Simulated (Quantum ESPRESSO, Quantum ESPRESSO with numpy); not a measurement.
# SiC (Moissanite 3C): band edges against volume, part 2 of 2

How do the gap and the masses of SiC (Moissanite 3C) follow its volume? The cell was relaxed beforehand at this level; its volume lies 1.5 % over that of the starting entry.

Quantum ESPRESSO 7.5; DFT PBE, scalar-relativistic, plane waves, PseudoDojo norm-conserving pseudopotentials, table sr-pbe-0.4.1-standard.

So far, gap (eV): step 4 (band edges, V/V0 = 1) 1.38; step 8 (cell volume +2.0 %) 1.39; step 10 (cell volume -4.0 %) 1.34; step 12 (cell volume +4.0 %) 1.41; step 14 (cell volume -6.0 %) 1.32.

## 16. Band edges, V/V0 = 1.06

The input, bands.in:

```
&CONTROL
  verbosity = 'high'
  calculation = 'bands'
  prefix      = 'x'
  outdir      = './tmp'
  pseudo_dir  = './pseudo'
/
&SYSTEM
  nbnd = 12
  ibrav       = 0
  nat         = 2
  ntyp        = 2
  ecutwfc     = 82.0
  occupations = 'smearing'
  smearing    = 'gaussian'
  degauss     = 0.001
/
&ELECTRONS
  diago_full_acc = .true.
  diago_thr_init = 1.0d-9
  conv_thr         = 1.0d-10
  mixing_beta      = 0.7
  electron_maxstep = 100
/
ATOMIC_SPECIES
 Si     28.0850  Si.upf
 C      12.0110  C.upf
CELL_PARAMETERS angstrom
     0.000000000    2.232652156    2.232652156
     2.232652156    0.000000000    2.232652156
     2.232652156    2.232652156    0.000000000
ATOMIC_POSITIONS crystal
 Si     0.000000000   0.000000000   0.000000000
 C      0.750000000   0.750000000   0.750000000
K_POINTS crystal
 106
   0.000000000  0.500000000  0.500000000 1
   0.000000000  0.514213505  0.514213505 1
   0.014213505  0.500000000  0.514213505 1
   0.014213505  0.514213505  0.500000000 1
   0.010050466  0.510050466  0.520100932 1
  -0.010050466  0.510050466  0.500000000 1
   0.010050466  0.520100932  0.510050466 1
  -0.010050466  0.500000000  0.510050466 1
      [... 98 more points cut here ...]
```

Command:

```
OMP_NUM_THREADS=1 mpirun -n 4 pw.x -nk 4 -in bands.in > bands.out
```

Elapsed: 7.5 s, on 4 MPI ranks of Intel Xeon 6975P-C (Granite Rapids), shared host; peak memory 0.16 GiB.

Principal masses from central differences at 0.008 and 0.03 1/Å; none where several bands meet, where no mass tensor could be fitted or where the gap at the point is too small for a parabola; 0.04 and 0.08 1/Å away from Γ, extrapolated to zero step, since the plane-wave count jumps with k. Band extrema:

```tsv
band	point	k1	k2	k3	valleys in the zone	degeneracy	E - E_VBM (eV)	direct gap there (eV)	m1 (m_e)	m2 (m_e)	m3 (m_e)	DOS mass of one valley (m_e)	conductivity mass (m_e)	non-parabolicity (1/eV)
conduction	X	0	0.5	0.5	3	1	1.424	4.471	0.233	0.233	0.699	0.336	0.299	-
valence	Γ	0	0	0	1	3	0	5.376	-	-	-	-	-	-
```

The gap is 1.424 eV, +49 meV against the first member of the series.

## 17. Cell, V/V0 = 0.91

The cell differs from the one that the last finished run ended in (a 3.157 → 3.001 Å, b 3.157 → 3.001 Å, c 3.157 → 3.001 Å).

The input, scf.in:

```
&CONTROL
  calculation = 'scf'
  prefix      = 'x'
  outdir      = './tmp'
  pseudo_dir  = './pseudo'
  tprnfor     = .true.
  tstress     = .true.
/
&SYSTEM
  ibrav       = 0
  nat         = 2
  ntyp        = 2
  ecutwfc     = 82.0
  occupations = 'smearing'
  smearing    = 'gaussian'
  degauss     = 0.001
/
&ELECTRONS
  conv_thr         = 1.0d-10
  mixing_beta      = 0.7
  electron_maxstep = 100
/
ATOMIC_SPECIES
 Si     28.0850  Si.upf
 C      12.0110  C.upf
CELL_PARAMETERS angstrom
     0.000000000    2.121939065    2.121939065
     2.121939065    0.000000000    2.121939065
     2.121939065    2.121939065    0.000000000
ATOMIC_POSITIONS crystal
 Si     0.000000000   0.000000000   0.000000000
 C      0.750000000   0.750000000   0.750000000
K_POINTS automatic
 8 8 8 0 0 0
```

Command:

```
OMP_NUM_THREADS=1 mpirun -n 4 pw.x -nk 4 -in scf.in > scf.out
```

Run time: 3.6 s. Hardware: 4 MPI ranks; peak memory 0.16 GiB.

The pressure is 24.00 GPa.

The run ends at a pressure of 24.00 GPa.

## 18. Band edges, V/V0 = 0.91

The input, bands.in:

```
&CONTROL
  verbosity = 'high'
  calculation = 'bands'
  prefix      = 'x'
  outdir      = './tmp'
  pseudo_dir  = './pseudo'
/
&SYSTEM
  nbnd = 12
  ibrav       = 0
  nat         = 2
  ntyp        = 2
  ecutwfc     = 82.0
  occupations = 'smearing'
  smearing    = 'gaussian'
  degauss     = 0.001
/
&ELECTRONS
  diago_full_acc = .true.
  diago_thr_init = 1.0d-9
  conv_thr         = 1.0d-10
  mixing_beta      = 0.7
  electron_maxstep = 100
/
ATOMIC_SPECIES
 Si     28.0850  Si.upf
 C      12.0110  C.upf
CELL_PARAMETERS angstrom
     0.000000000    2.121939065    2.121939065
     2.121939065    0.000000000    2.121939065
     2.121939065    2.121939065    0.000000000
ATOMIC_POSITIONS crystal
 Si     0.000000000   0.000000000   0.000000000
 C      0.750000000   0.750000000   0.750000000
K_POINTS crystal
 106
   0.000000000  0.500000000  0.500000000 1
   0.000000000  0.513508684  0.513508684 1
   0.013508684  0.500000000  0.513508684 1
   0.013508684  0.513508684  0.500000000 1
   0.009552082  0.509552082  0.519104164 1
  -0.009552082  0.509552082  0.500000000 1
   0.009552082  0.519104164  0.509552082 1
  -0.009552082  0.500000000  0.509552082 1
      [... 98 more points cut here ...]
```

Command:

```
OMP_NUM_THREADS=1 mpirun -n 4 pw.x -nk 4 -in bands.in > bands.out
```

It took 6.1 s on 4 MPI ranks; peak memory 0.16 GiB.

Principal masses from central differences at 0.008 and 0.03 1/Å; none where several bands meet, where no mass tensor could be fitted or where the gap at the point is too small for a parabola; 0.04 and 0.08 1/Å away from Γ, extrapolated to zero step, since the plane-wave count jumps with k. Band extrema:

```tsv
band	point	k1	k2	k3	valleys in the zone	degeneracy	E - E_VBM (eV)	direct gap there (eV)	m1 (m_e)	m2 (m_e)	m3 (m_e)	DOS mass of one valley (m_e)	conductivity mass (m_e)	non-parabolicity (1/eV)
conduction	X	0	0.5	0.5	3	1	1.286	4.633	0.221	0.221	0.65	0.316	0.283	-
valence	Γ	0	0	0	1	3	0	7.166	-	-	-	-	-	-
```

The gap is 1.286 eV, -89 meV against the first member of the series.

## 19. Cell, V/V0 = 0.88

The cell differs from the one that the last finished run ended in (a 3.001 → 2.968 Å, b 3.001 → 2.968 Å, c 3.001 → 2.968 Å).

scf.in, as its differences from that of step 17:

```diff
@@ -26,5 +26,5 @@
 CELL_PARAMETERS angstrom
-     0.000000000    2.121939065    2.121939065
-     2.121939065    0.000000000    2.121939065
-     2.121939065    2.121939065    0.000000000
+     0.000000000    2.098360012    2.098360012
+     2.098360012    0.000000000    2.098360012
+     2.098360012    2.098360012    0.000000000
 ATOMIC_POSITIONS crystal
```

Command:

```
OMP_NUM_THREADS=1 mpirun -n 4 pw.x -nk 4 -in scf.in > scf.out
```

It took 3.4 s on 4 MPI ranks; peak memory 0.16 GiB; 12 s of CPU time.

The pressure is 34.68 GPa.

The run ends at a pressure of 34.68 GPa.

## 20. Band edges, V/V0 = 0.88

The input, bands.in:

```
&CONTROL
  verbosity = 'high'
  calculation = 'bands'
  prefix      = 'x'
  outdir      = './tmp'
  pseudo_dir  = './pseudo'
/
&SYSTEM
  nbnd = 12
  ibrav       = 0
  nat         = 2
  ntyp        = 2
  ecutwfc     = 82.0
  occupations = 'smearing'
  smearing    = 'gaussian'
  degauss     = 0.001
/
&ELECTRONS
  diago_full_acc = .true.
  diago_thr_init = 1.0d-9
  conv_thr         = 1.0d-10
  mixing_beta      = 0.7
  electron_maxstep = 100
/
ATOMIC_SPECIES
 Si     28.0850  Si.upf
 C      12.0110  C.upf
CELL_PARAMETERS angstrom
     0.000000000    2.098360012    2.098360012
     2.098360012    0.000000000    2.098360012
     2.098360012    2.098360012    0.000000000
ATOMIC_POSITIONS crystal
 Si     0.000000000   0.000000000   0.000000000
 C      0.750000000   0.750000000   0.750000000
K_POINTS crystal
 106
   0.000000000  0.500000000  0.500000000 1
   0.000000000  0.513358575  0.513358575 1
   0.013358575  0.500000000  0.513358575 1
   0.013358575  0.513358575  0.500000000 1
   0.009445939  0.509445939  0.518891878 1
  -0.009445939  0.509445939  0.500000000 1
   0.009445939  0.518891878  0.509445939 1
  -0.009445939  0.500000000  0.509445939 1
      [... 98 more points cut here ...]
```

Command:

```
OMP_NUM_THREADS=1 mpirun -n 4 pw.x -nk 4 -in bands.in > bands.out
```

It took 7.2 s on 4 MPI ranks; peak memory 0.16 GiB.

Principal masses from central differences at 0.008 and 0.03 1/Å; none where several bands meet, where no mass tensor could be fitted or where the gap at the point is too small for a parabola; 0.04 and 0.08 1/Å away from Γ, extrapolated to zero step, since the plane-wave count jumps with k. Band extrema:

```tsv
band	point	k1	k2	k3	valleys in the zone	degeneracy	E - E_VBM (eV)	direct gap there (eV)	m1 (m_e)	m2 (m_e)	m3 (m_e)	DOS mass of one valley (m_e)	conductivity mass (m_e)	non-parabolicity (1/eV)
conduction	X	0	0.5	0.5	3	1	1.252	4.665	0.218	0.218	0.643	0.313	0.28	-
valence	Γ	0	0	0	1	3	0	7.567	-	-	-	-	-	-
```

The gap is 1.252 eV, -123 meV against the first member of the series.

## 21. The series

This step: DFT PBE, scalar-relativistic, plane waves, PseudoDojo norm-conserving pseudopotentials, table sr-pbe-0.4.1-standard (Quantum ESPRESSO with numpy post-processing).

Volume imposed; symmetry fixes shape and sites; hole masses are thermal values and scatter by a few per cent. Series, by row:

```tsv
V/V0	strain of the first free axis	strain of the second free axis	pressure (GPa)	volume (Å³/atom)	gap (eV)	VBM	CBM	electron conductivity mass (m_e)	hole conductivity mass (m_e)
0.88	-	-	34.68	9.239	1.252	Γ	X	0.28	0.509
0.91	-	-	24	9.554	1.286	Γ	X	0.283	0.519
0.94	-	-	14.8	9.869	1.318	Γ	X	0.286	0.529
0.96	-	-	9.38	10.08	1.338	Γ	X	0.288	0.536
0.98	-	-	4.47	10.29	1.357	Γ	X	0.291	0.541
1	-	-	0.01	10.5	1.375	Γ	X	0.293	0.547
1.02	-	-	-4.02	10.71	1.392	Γ	X	0.295	0.552
1.04	-	-	-7.68	10.92	1.408	Γ	X	0.297	0.559
1.06	-	-	-10.99	11.13	1.424	Γ	X	0.299	0.565
```

## 22. Summary of results

```
V/V0 = 0.88 : gap 1.252 eV, electron conductivity mass 0.28 mₑ, pressure 34.7 GPa
V/V0 = 0.91 : gap 1.286 eV, electron conductivity mass 0.283 mₑ, pressure 24.0 GPa
V/V0 = 0.94 : gap 1.318 eV, electron conductivity mass 0.286 mₑ, pressure 14.8 GPa
V/V0 = 0.96 : gap 1.338 eV, electron conductivity mass 0.288 mₑ, pressure 9.4 GPa
V/V0 = 0.98 : gap 1.357 eV, electron conductivity mass 0.291 mₑ, pressure 4.5 GPa
V/V0 = 1    : gap 1.375 eV, electron conductivity mass 0.293 mₑ, pressure 0.0 GPa
V/V0 = 1.02 : gap 1.392 eV, electron conductivity mass 0.295 mₑ, pressure -4.0 GPa
V/V0 = 1.04 : gap 1.408 eV, electron conductivity mass 0.297 mₑ, pressure -7.7 GPa
V/V0 = 1.06 : gap 1.424 eV, electron conductivity mass 0.299 mₑ, pressure -11.0 GPa
```

What this shows: A parabola through the 5 volumes nearest rest with the conduction minimum at X gives dE_g/dlnV = 0.88 eV at V/V0 = 1, and the pressures give a bulk modulus of 212 GPa there, so the gap moves by -4 meV/GPa. The structure type is kept, and no dislocations or phase changes relieve the strain. Masses in the series are curvatures where the edge is a single band and thermal averages where it is degenerate or crowded, so they are not all alike in kind. Semilocal functionals usually give gaps that are too small, and light masses that are too light along with them. Without spin–orbit coupling the valence top is threefold; the coupling would split off one band and change the heavy-hole masses.

[Launcher and loader lines and one remark on files are left out of these logs.]

[Logs are printed without paths, hosts, clocks, repeated set-up lines and the standing remarks that a program may print on its own settings, such as how far it seeks lower states.]

[Hosts, paths, dates, database ids (printed as entryN), source tags and the programs' standing remarks are cut or masked in the printed files.]
